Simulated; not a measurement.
# Angle-resolved view of the (111) face of CsCl-type NbRu (slab Nb5Ru6), part 3 of 3

Aim: the bands that angle-resolved photoemission would see on the (111) face of CsCl-type NbRu (slab Nb5Ru6), and the vacuum level.

DFT, PBEsol, plane-wave PAW, default files, scalar-relativistic (the session's first sound run).

So far, work function, upper face (eV): step 3 (relaxing the atoms) 4.44; step 4 (bands by layer) 4.44.

## (5) With spin–orbit coupling

This step: DFT, PBEsol, plane-wave PAW, default files, with spin-orbit coupling.

Spin–orbit coupling splits and shifts levels of heavy atoms, so the bands are solved again with spinors.

Input file input.yaml:

```yaml
crystal:
  lattice:
    - [4.5028559826, 0.0, 0.0]
    - [2.2514279913, 3.8995876705, 0.0]
    - [0.0, 0.0, 23.1914162855]
  atoms:
    - { symbol: Ru, position: [0.3333333333, 0.3333333333, 0.6772561152] }
    - { symbol: Nb, position: [0.6666666667, 0.6666666667, 0.6546084662] }
    - { symbol: Ru, position: [0.0, 0.0, 0.6153817192] }
    - { symbol: Nb, position: [0.3333333333, 0.3333333333, 0.5775317579] }
    - { symbol: Ru, position: [0.6666666667, 0.6666666667, 0.539632837] }
    - { symbol: Nb, position: [0.0, 0.0, 0.5] }
    - { symbol: Ru, position: [0.3333333333, 0.3333333333, 0.460367163] }
    - { symbol: Nb, position: [0.6666666667, 0.6666666667, 0.4224682421] }
    - { symbol: Ru, position: [0.0, 0.0, 0.3846182808] }
    - { symbol: Nb, position: [0.3333333333, 0.3333333333, 0.3453915338] }
    - { symbol: Ru, position: [0.6666666667, 0.6666666667, 0.3227438848] }
kpoints:
  mp_grid: { grid: [12, 12, 1] }
  band_path:
    path:
      - [0.6666666666667, 0.3333333333333, 0.0]
      - [0.0, 0.0, 0.0]
      - [0.5, 0.0, 0.0]
      - [0.6666666666667, 0.3333333333333, 0.0]
    npoints: 20
scf:
  occupations: { method: fermi_dirac, width: 0.05 }
  n_extra_bands: 24
hamiltonian:
  xc: pbesol
  pseudopotentials: { kind: paw_fr }
output:
  forces: true
  write_potential: true
  volumetric_format: []
  fatbands: true
magnetization:
  noncollinear: true
  spin_orbit: true
```

The run is started by

```
dft run input.yaml --threads 4 --pin off --max-ram 14336MiB --backend cpu --events-out ev --progress --plain --runs-dir out
```

Numbers of over 12 decimals in the logs are rounded to 6 here.

The program printed:

```text
[...]
non-collinear run that drives no moment, with spin-orbit: no starting moment large enough to seed its density (crystal.atoms[].spin), no starting occupations that ask for one, no magnetisation constraint and no magnetic field, so the semilocal B_xc is pinned to zero
Crystal: 11 atoms, lattice volume = 407.225 Å³
Basis set: ecut = 420 eV, 7967 PW (Γ), exchange–correlation on 64×64×320 points (8 copies of the dense FFT grid, shifted against one another)
Bands: 185, of which v1, the nominal top of the filled ones, is band 161 counted from 1 (160 counted from 0)
Symmetry: 12 space group operations + 12 with time reversal
[...]
k-points: 19 of 144
Projection manifold: j_resolved (fully-relativistic pseudo-atomic orbitals)
[...]
SCF iter   1: F=—  HF=-57394.719337 eV  |F-HF|=—  |Δ(HF+E_count)|=         —  Δρ=6.51e-2  dr2=3.40e1  dr2_m=0.00e0 (ungated)  ethr=3.10e-3  |M|=0.00e0 ∫|m|=0.00e0 μB  |m|>n=0.0e0 m-floor=0.0e0 τ_xc=0.0e0  β_m=1.00  ⟨swp⟩=9.6  Hψ=19212  notcnv=0
[...]
spin=Noncollinear: LDOS preconditioning applied to the charge; magnetization (m_x, m_y, m_z) channels mix plain (no charge-response kernel on spin).
SCF iter   2: F=—  HF=-57390.826857 eV  |F-HF|=—  |Δ(HF+E_count)|=    3.89e0  Δρ=5.27e-2  dr2=2.23e1  dr2_m=0.00e0 (ungated)  ethr=3.10e-3  |M|=0.00e0 ∫|m|=0.00e0 μB  |m|>n=0.0e0 m-floor=0.0e0 τ_xc=0.0e0  β_m=0.80  ⟨swp⟩=4.4  Hψ=9728  notcnv=0  defer=10
[...]
SCF iter  12: F=-57386.429034 eV  HF=-57386.429034 eV  |F-HF|=3.15e-8  |Δ(HF+E_count)|=   4.64e-8  Δρ=1.52e-6  dr2=1.17e-8  dr2_m=0.00e0 (ungated)  ethr=6.21e-11  |M|=0.00e0 ∫|m|=0.00e0 μB  |m|>n=0.0e0 m-floor=0.0e0 τ_xc=0.0e0  ⟨swp⟩=16.7  Hψ=29206  notcnv=0
SCF 1 converged in 12 iterations: F = -57386.429034 eV  dr2 = 1.17e-8
[...]
SCF converged after 12 iterations
Magnetization: |M| = 0.0000 μB,  M = (+0.0000, +0.0000, +0.0000) μB
Absolute magnetization: 0.0000 μB (∫|m|)
  site 0: m = (+0.0000, +0.0000, +0.0000) μB, |m| = 0.0000 μB  (R = 0.95 Å)
  site 1: m = (+0.0000, +0.0000, +0.0000) μB, |m| = 0.0000 μB  (R = 1.09 Å)
  site 2: m = (+0.0000, +0.0000, +0.0000) μB, |m| = 0.0000 μB  (R = 1.10 Å)
  site 3: m = (+0.0000, +0.0000, +0.0000) μB, |m| = 0.0000 μB  (R = 0.95 Å)
  site 4: m = (+0.0000, +0.0000, +0.0000) μB, |m| = 0.0000 μB  (R = 1.10 Å)
  site 5: m = (+0.0000, +0.0000, +0.0000) μB, |m| = 0.0000 μB  (R = 1.10 Å)
  site 6: m = (+0.0000, +0.0000, +0.0000) μB, |m| = 0.0000 μB  (R = 1.10 Å)
  site 7: m = (+0.0000, +0.0000, +0.0000) μB, |m| = 0.0000 μB  (R = 0.95 Å)
  site 8: m = (+0.0000, +0.0000, +0.0000) μB, |m| = 0.0000 μB  (R = 1.10 Å)
  site 9: m = (+0.0000, +0.0000, +0.0000) μB, |m| = 0.0000 μB  (R = 1.09 Å)
  site 10: m = (+0.0000, +0.0000, +0.0000) μB, |m| = 0.0000 μB  (R = 0.95 Å)
Free energy (F): -57386.429034 eV
[...]
Internal energy: -57386.326123 eV  (E = F + TS)
E sigma→0 (E₀):  -57386.377579 eV
Entropy (-TS):   -0.102911 eV (-9.356 meV/atom)
Fermi energy:    6.268386 eV
[...]
--- Forces (eV/Å), atoms counted from 1 ---
  atom   1  Ru    -0.00000000     0.00000000     0.02046538
  atom   2  Nb     0.00000000     0.00000000     0.00095506
  atom   3  Ru     0.00000000     0.00000000    -0.00088687
  atom   4  Nb    -0.00000000    -0.00000000    -0.01315116
  atom   5  Ru     0.00000000     0.00000000     0.31104463
  atom   6  Nb     0.00000000     0.00000000     0.00000000
  atom   7  Ru    -0.00000000    -0.00000000    -0.31104463
  atom   8  Nb     0.00000000     0.00000000     0.01315116
  atom   9  Ru     0.00000000    -0.00000000     0.00088687
  atom  10  Nb     0.00000000    -0.00000000    -0.00095506
  atom  11  Ru    -0.00000000    -0.00000000    -0.02046538
  max |Σ_I F_I| component: 2.31e-17 eV/Å
--- Band table (eV; the first three rows and the last of 19) ---
  k-point 0: bands = [... 157 lower, 5.9872, 5.9940, 5.9940, 6.0122, 6.0122, 6.3055, 6.3055, 6.5757, ... 20 higher]
  k-point 1: bands = [... 157 lower, 5.9581, 5.9716, 5.9716, 6.0199, 6.0199, 6.3749, 6.3749, 6.6139, ... 20 higher]
  k-point 2: bands = [... 157 lower, 5.9077, 5.9143, 5.9143, 6.1044, 6.1044, 6.4450, 6.4450, 6.7144, ... 20 higher]
  k-point 18: bands = [... 157 lower, 5.7872, 6.0984, 6.0984, 6.1444, 6.1444, 6.2844, 6.2844, 6.3372, ... 20 higher]
```

Wall time 19 min (4 threads of Arm Neoverse V2, shared host); peak memory 6.3 GiB; 76 min of CPU time.

Numbers from this step:

- free energy: -57386.4290 eV
- energy at zero smearing: -57386.3776 eV
- smearing term TS: 0.1029 eV
- work function, upper face: 4.440 eV
- work function, lower face: 4.440 eV

Electronic bands along the path, in eV, zero at the Fermi level; # counts the bands kept:

```tsv
point	#57	#58	#59	#60	#61	#62	#63	#64
K	-0.17	-0.17	-0.12	-0.12	0.02	0.02	0.07	0.07
halfway	-0.12	-0.12	0.02	0.02	0.12	0.12	0.32	0.32
Γ	-0.27	-0.27	-0.26	-0.26	0.04	0.04	0.31	0.31
halfway	-0.32	-0.32	0.03	0.03	0.23	0.23	0.29	0.29
M	-0.24	-0.24	-0.08	-0.08	0.28	0.28	0.40	0.40
halfway	-0.07	-0.07	0.05	0.05	0.17	0.17	0.37	0.37
K	-0.17	-0.17	-0.12	-0.12	0.02	0.02	0.07	0.07
```

The two runs compared:

```tsv
quantity	this run	base run	difference
work function, upper face (eV)	4.4399	4.4383	0.00160
work function, lower face (eV)	4.4399	4.4383	0.00160
```

Of the bands kept, 2 cross the Fermi level on this path (spinor bands, one electron each).

## (6) Spin texture

Spinor states on a small grid round the zone centre. With an inversion centre and no moments every level is a pair of opposite spins, so no net spin is expected.

Changes to input.yaml since step 5:

```diff
@@ -21,7 +21,12 @@
     path:
-      - [0.6666666666667, 0.3333333333333, 0.0]
-      - [0.0, 0.0, 0.0]
-      - [0.5, 0.0, 0.0]
-      - [0.6666666666667, 0.3333333333333, 0.0]
-    npoints: 20
+      - [-0.1074978, -0.1468447, 0.0]
+      - [-0.0806233, -0.1334075, 0.0]
+      - [-0.0537489, -0.1199702, 0.0]
+      - [-0.0268744, -0.106533, 0.0]
+      - [0.0, -0.0930958, 0.0]
+      - [0.0268744, -0.0796586, 0.0]
+      # [... 73 more points ...]
+      - [0.0806233, 0.1334075, 0.0]
+      - [0.1074978, 0.1468447, 0.0]
+    npoints: 1
 scf:
```

The program printed:

```text
[...]
Crystal: 11 atoms, lattice volume = 407.225 Å³
Basis set: ecut = 420 eV, 7967 PW (Γ), exchange–correlation on 64×64×320 points (8 copies of the dense FFT grid, shifted against one another)
Bands: 185, of which v1, the nominal top of the filled ones, is band 161 counted from 1 (160 counted from 0)
Symmetry: 12 space group operations + 12 with time reversal
[...]
k-points: 19 of 144
Projection manifold: j_resolved (fully-relativistic pseudo-atomic orbitals)
[...]
SCF iter   1: F=—  HF=-57394.719337 eV  |F-HF|=—  |Δ(HF+E_count)|=         —  Δρ=6.51e-2  dr2=3.40e1  dr2_m=0.00e0 (ungated)  ethr=3.10e-3  |M|=0.00e0 ∫|m|=0.00e0 μB  |m|>n=0.0e0 m-floor=0.0e0 τ_xc=0.0e0  β_m=1.00  ⟨swp⟩=9.6  Hψ=19212  notcnv=0
[...]
SCF iter  12: F=-57386.429034 eV  HF=-57386.429034 eV  |F-HF|=3.15e-8  |Δ(HF+E_count)|=   4.64e-8  Δρ=1.52e-6  dr2=1.17e-8  dr2_m=0.00e0 (ungated)  ethr=6.21e-11  |M|=0.00e0 ∫|m|=0.00e0 μB  |m|>n=0.0e0 m-floor=0.0e0 τ_xc=0.0e0  ⟨swp⟩=16.7  Hψ=29206  notcnv=0
SCF 1 converged in 12 iterations: F = -57386.429034 eV  dr2 = 1.17e-8
[...]
SCF converged after 12 iterations
Magnetization: |M| = 0.0000 μB,  M = (+0.0000, +0.0000, +0.0000) μB
Absolute magnetization: 0.0000 μB (∫|m|)
  site 0: m = (+0.0000, +0.0000, +0.0000) μB, |m| = 0.0000 μB  (R = 0.95 Å)
  site 1: m = (+0.0000, +0.0000, +0.0000) μB, |m| = 0.0000 μB  (R = 1.09 Å)
  site 2: m = (+0.0000, +0.0000, +0.0000) μB, |m| = 0.0000 μB  (R = 1.10 Å)
  site 3: m = (+0.0000, +0.0000, +0.0000) μB, |m| = 0.0000 μB  (R = 0.95 Å)
  site 4: m = (+0.0000, +0.0000, +0.0000) μB, |m| = 0.0000 μB  (R = 1.10 Å)
  site 5: m = (+0.0000, +0.0000, +0.0000) μB, |m| = 0.0000 μB  (R = 1.10 Å)
  site 6: m = (+0.0000, +0.0000, +0.0000) μB, |m| = 0.0000 μB  (R = 1.10 Å)
  site 7: m = (+0.0000, +0.0000, +0.0000) μB, |m| = 0.0000 μB  (R = 0.95 Å)
  site 8: m = (+0.0000, +0.0000, +0.0000) μB, |m| = 0.0000 μB  (R = 1.10 Å)
  site 9: m = (+0.0000, +0.0000, +0.0000) μB, |m| = 0.0000 μB  (R = 1.09 Å)
  site 10: m = (+0.0000, +0.0000, +0.0000) μB, |m| = 0.0000 μB  (R = 0.95 Å)
Free energy (F): -57386.429034 eV
[...]
Internal energy: -57386.326123 eV  (E = F + TS)
E sigma→0 (E₀):  -57386.377579 eV
Entropy (-TS):   -0.102911 eV (-9.356 meV/atom)
Fermi energy:    6.268386 eV
[...]
--- Forces (eV/Å), atoms counted from 1 ---
  atom   1  Ru    -0.00000000     0.00000000     0.02046538
  atom   2  Nb     0.00000000     0.00000000     0.00095506
  atom   3  Ru     0.00000000     0.00000000    -0.00088687
  atom   4  Nb    -0.00000000    -0.00000000    -0.01315116
  atom   5  Ru     0.00000000     0.00000000     0.31104463
  atom   6  Nb     0.00000000     0.00000000     0.00000000
  atom   7  Ru    -0.00000000    -0.00000000    -0.31104463
  atom   8  Nb     0.00000000     0.00000000     0.01315116
  atom   9  Ru     0.00000000    -0.00000000     0.00088687
  atom  10  Nb     0.00000000    -0.00000000    -0.00095506
  atom  11  Ru    -0.00000000    -0.00000000    -0.02046538
  max |Σ_I F_I| component: 2.31e-17 eV/Å
--- Band table (eV; the first three rows and the last of 19) ---
  k-point 0: bands = [... 157 lower, 5.9872, 5.9940, 5.9940, 6.0122, 6.0122, 6.3055, 6.3055, 6.5757, ... 20 higher]
  k-point 1: bands = [... 157 lower, 5.9581, 5.9716, 5.9716, 6.0199, 6.0199, 6.3749, 6.3749, 6.6139, ... 20 higher]
  k-point 2: bands = [... 157 lower, 5.9077, 5.9143, 5.9143, 6.1044, 6.1044, 6.4450, 6.4450, 6.7144, ... 20 higher]
  k-point 18: bands = [... 157 lower, 5.7872, 6.0984, 6.0984, 6.1444, 6.1444, 6.2844, 6.2844, 6.3372, ... 20 higher]
```

The job ended after 24 min (4 threads; peak memory 7.3 GiB; 1.6 h of CPU time).

The spin that the program lists for each member of a degenerate pair is arbitrary, and the pair's sum vanishes, so no texture is drawn.

## (7) Other settings: hamiltonian.hubbard and scf.initial_density.chi_scale = 0.3

This step: DFT, PBEsol, plane-wave PAW, default files, scalar-relativistic; changed: hamiltonian.hubbard = {"sites": [{"species": "Ru", "l": "d", "u_eff": 8.0}], "double_counting": "fll"}, scf.initial_density.chi_scale = 0.3.

Some settings are changed to see whether the read-outs move.

Changes to input.yaml since step 6:

```diff
@@ -19,20 +19,10 @@
   mp_grid: { grid: [12, 12, 1] }
-  band_path:
-    path:
-      - [-0.1074978, -0.1468447, 0.0]
-      - [-0.0806233, -0.1334075, 0.0]
-      - [-0.0537489, -0.1199702, 0.0]
-      - [-0.0268744, -0.106533, 0.0]
-      - [0.0, -0.0930958, 0.0]
-      - [0.0268744, -0.0796586, 0.0]
-      # [... 73 more points ...]
-      - [0.0806233, 0.1334075, 0.0]
-      - [0.1074978, 0.1468447, 0.0]
-    npoints: 1
 scf:
   occupations: { method: fermi_dirac, width: 0.05 }
-  n_extra_bands: 24
+  n_extra_bands: 12
+  initial_density: { chi_scale: 0.3 }
 hamiltonian:
   xc: pbesol
-  pseudopotentials: { kind: paw_fr }
+  pseudopotentials: { kind: paw }
+  hubbard: { sites: [{ species: Ru, l: d, u_eff: 8.0 }], double_counting: fll }
 output:
@@ -41,5 +31,6 @@
   volumetric_format: []
-  fatbands: true
-magnetization:
-  noncollinear: true
-  spin_orbit: true
+  dos:
+    projected: true
+    de: 0.05
+    e_range: [-30, 12]
+    method: { smearing: { sigma: 0.15, scheme: gaussian } }
```

The program printed:

```text
Ru: projections on atomic orbitals take those of the free atom [Ar 3d10] 4s2 4p6 4d7 5s1, of charge +0.00 (hamiltonian.pseudopotentials.projection_atoms); the dataset's partial waves leave at most 8.1e-6 of an orbital's norm unspanned inside its sphere
Nb: projections on atomic orbitals take those of the free atom [Ar 3d10] 4s2 4p6 4d4 5s1, of charge +0.00 (hamiltonian.pseudopotentials.projection_atoms); the dataset's partial waves leave at most 4.9e-6 of an orbital's norm unspanned inside its sphere
[...]
Crystal: 11 atoms, lattice volume = 407.225 Å³
Basis set: ecut = 420 eV, 7967 PW (Γ), exchange–correlation on 64×64×320 points (8 copies of the dense FFT grid, shifted against one another)
Bands: 93, of which v1, the nominal top of the filled ones, is band 81 counted from 1 (80 counted from 0)
Symmetry: 12 space group operations
[...]
k-points: 19 of 144
[...]
SCF iter   1: F=—  HF=-57388.538082 eV  |F-HF|=—  |Δ(HF+E_count)|=         —  Δρ=2.31e-1  dr2=1.24e3  ethr=3.10e-3  ⟨swp⟩=9.8  Hψ=8834  notcnv=0
[...]
SCF iter  19: F=-57328.681577 eV  HF=-57328.681577 eV  |F-HF|=1.70e-8  |Δ(HF+E_count)|=   2.71e-8  Δρ=1.98e-6  dr2=4.85e-8  ethr=6.21e-11  ⟨swp⟩=8.6  Hψ=12628  notcnv=0
SCF 1 converged in 19 iterations: F = -57328.681577 eV  dr2 = 4.85e-8
[...]
SCF converged after 19 iterations
Free energy (F): -57328.681577 eV
[...]
Internal energy: -57328.593086 eV  (E = F + TS)
E sigma→0 (E₀):  -57328.637331 eV
Entropy (-TS):   -0.088492 eV (-8.045 meV/atom)
Fermi energy:    5.890709 eV
[...]
--- Forces (eV/Å), atoms counted from 1 ---
  atom   1  Ru     0.00000000    -0.00000000     0.34436844
  atom   2  Nb     0.00000000    -0.00000000     0.30778288
  atom   3  Ru    -0.00000000     0.00000000     0.11897130
  atom   4  Nb    -0.00000000    -0.00000000    -0.39821734
  atom   5  Ru     0.00000000     0.00000000     0.08831567
  atom   6  Nb     0.00000000     0.00000000     0.00000000
  atom   7  Ru    -0.00000000    -0.00000000    -0.08831567
  atom   8  Nb     0.00000000     0.00000000     0.39821734
  atom   9  Ru     0.00000000    -0.00000000    -0.11897130
  atom  10  Nb    -0.00000000     0.00000000    -0.30778288
  atom  11  Ru    -0.00000000    -0.00000000    -0.34436844
  max |Σ_I F_I| component: 1.11e-16 eV/Å
--- Band table (eV; the first three rows and the last of 19) ---
  k-point 0: bands = [... 77 lower, 5.7385, 5.7385, 5.7448, 5.7448, 5.9644, 6.2139, 6.4837, 6.4837, ... 8 higher]
  k-point 1: bands = [... 77 lower, 5.6469, 5.6744, 5.7284, 5.7420, 6.0470, 6.2669, 6.4973, 6.5156, ... 8 higher]
  k-point 2: bands = [... 77 lower, 5.5326, 5.5747, 5.7037, 5.7705, 6.1313, 6.3462, 6.3504, 6.5530, ... 8 higher]
  k-point 18: bands = [... 77 lower, 5.4773, 5.4773, 5.7609, 5.7803, 5.7803, 5.9910, 6.2482, 6.2482, ... 8 higher]
Occupation matrices written to <dir>
```

It took 30 s on 4 threads; peak memory 1.7 GiB.

This step gave:

```yaml
free_energy: -57328.6816 eV
energy_at_zero_smearing: -57328.6373 eV
smearing_term_ts: 0.08849 eV
fermi_energy: 5.891 eV
share_of_occupied_states_in_no_projected_shell: 0.0109 of the occupied states in the window
dos_at_the_fermi_level: 11.32 states/eV/cell
work_function_upper_face: 4.828 eV
work_function_lower_face: 4.828 eV
```

The two runs compared:

```tsv
quantity	this run	base run	difference
work function, upper face (eV)	4.8282	4.4383	0.390
work function, lower face (eV)	4.8282	4.4383	0.390
DOS at the Fermi level (states/eV/cell)	11.321	12.322	-1.00
```

The two runs differ clearly in the work function, upper face: 4.83 eV against 4.44 eV.

The work function move by 0.39 eV at most against the base run.

## (8) Summary of results

```yaml
work_function: 4.44 eV
ru_4d_centre_of_the_filled_part_above_minus_10_ev_from_the_plotted_curve_middle: -3.15 eV
ru_4d_centre_of_the_filled_part_above_minus_10_ev_from_the_plotted_curve_layer_3: -2.69 eV
ru_4d_centre_of_the_filled_part_above_minus_10_ev_from_the_plotted_curve_layer_1: -2.34 eV
nb_4d_centre_of_the_filled_part_above_minus_10_ev_from_the_plotted_curve_middle: -3.08 eV
```

What this shows: The Fermi level of the (111) face of CsCl-type NbRu (slab Nb5Ru6) lies 4.44 eV below the vacuum. Only the strongest levels a point were stored, too few to count surface states. In the main run, from 1486.7 eV towards hard X-rays the Ru 5s share grows by 17 points, as its cross section falls more slowly with photon energy than those of the shells it gains on. With spin-orbit coupling on, the work function stays within 0.02 eV. Small or evenly spaced maxima in the DOS and spectra can be ripples of the k-mesh or the slab's few quantum-well levels. The slab's own atoms span 8.2 Å, so bulk bands appear as a few quantum-well levels, and states of the two faces can mix.

[Logs are printed without paths, hosts, clocks, repeated set-up lines and the standing remarks that a program may print on its own settings, such as how far it seeks lower states.]

[Hosts, paths, dates, database ids (printed as entryN), source tags and the programs' standing remarks are cut or masked in the printed files.]

[Maps of the electrostatic potential energy from the program leave out the sawtooth potential of an applied field or a dipole correction, so their vacuum need not be flat; work functions include it.]
